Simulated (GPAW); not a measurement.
Records of electronic-structure calculations.

Quasiparticle gap of PbS (R3m) in GPAW. Symmetry: R3m, No. 160, trigonal system. The conventional cell has a = 4.225 Å, b = 4.225 Å, c = 10.356 Å, α = 90.00°, β = 90.00°, γ = 120.00°. Pb has 6 S at 2.96 to 3.02 Å nearest. Nearest to S lie 6 Pb at 2.96 to 3.02 Å. Farther neighbours and most contacts between anions are not listed. The calculation used DFT, LDA, plane waves, PAW (and 1 further level or step) in GPAW 26.7.0, with cutoff 450 eV, GPAW PAW setups 1.2.1 data release, 4×4×4 k-mesh, nbands 189 in one of its runs. The LDA gap is 0.29 eV, direct, the G0W0 gap on the mesh is 0.20 eV and the GW settings are 4×4×4 mesh, 29 bands, screening to 39 eV, Godby-Needs plasmon pole. The known limits are not at the basis limit; model gap, bands may invert with spin-orbit coupling; no spin-orbit coupling; coarse k mesh. It took 3 runs, 36 s in all on 4 MPI ranks of Arm Neoverse V1, shared host (the runs of this entry). G0W0 moves the gap on the mesh from 0.29 eV to 0.20 eV (−0.08 eV), with Z of 0.78 and 0.80 at the edges. Only 2 of the mesh's irreducible points were corrected, so a valley elsewhere could overtake. The cell and positions are those that the Materials Project relaxed with its own functionals (PBE, PBE+U or r2SCAN), kept fixed. This is not the form that PbS usually takes at ambient conditions. Limits: no spin-orbit coupling. Bands and cutoff are finite, so the gap is not at the basis limit. The miss can reach some tenths of an eV and take either sign; the mesh is an error of its own. The 4×4×4 mesh is coarse for this cell, which bears on the long-range parts of exchange and screening. Mesh or cutoff lie under what a gap needs, so these runs test behaviour and cost; their gaps are not to be quoted. With atoms this heavy and so narrow a gap, spin-orbit coupling can invert the bands. These scalar-relativistic gaps are then model values, not to be set against experiment, and a spin-orbit change taken from DFT can't simply be added.

```xyz
2
Lattice="2.1127 1.2197 3.4519 -2.1127 1.2197 3.4519 0.0000 -2.4395 3.4519" Properties=species:S:1:pos:R:3 pbc="T T T"
Pb    0.0000    0.0000   10.1545
S     0.0000    0.0000    4.9193
```

[Paths, hosts, dates, memory and timing lines, banners, echoed tables and standing remarks are left out of the program output.]

[Logs are printed without paths, hosts, clocks, repeated set-up lines and the standing remarks that a program may print on its own settings, such as how far it seeks lower states.]

[Runs of the session that timed out or met a known fault of the program may be left out.]

[Hosts, paths, dates, database ids (printed as entryN), source tags and the programs' standing remarks are cut or masked in the printed files.]
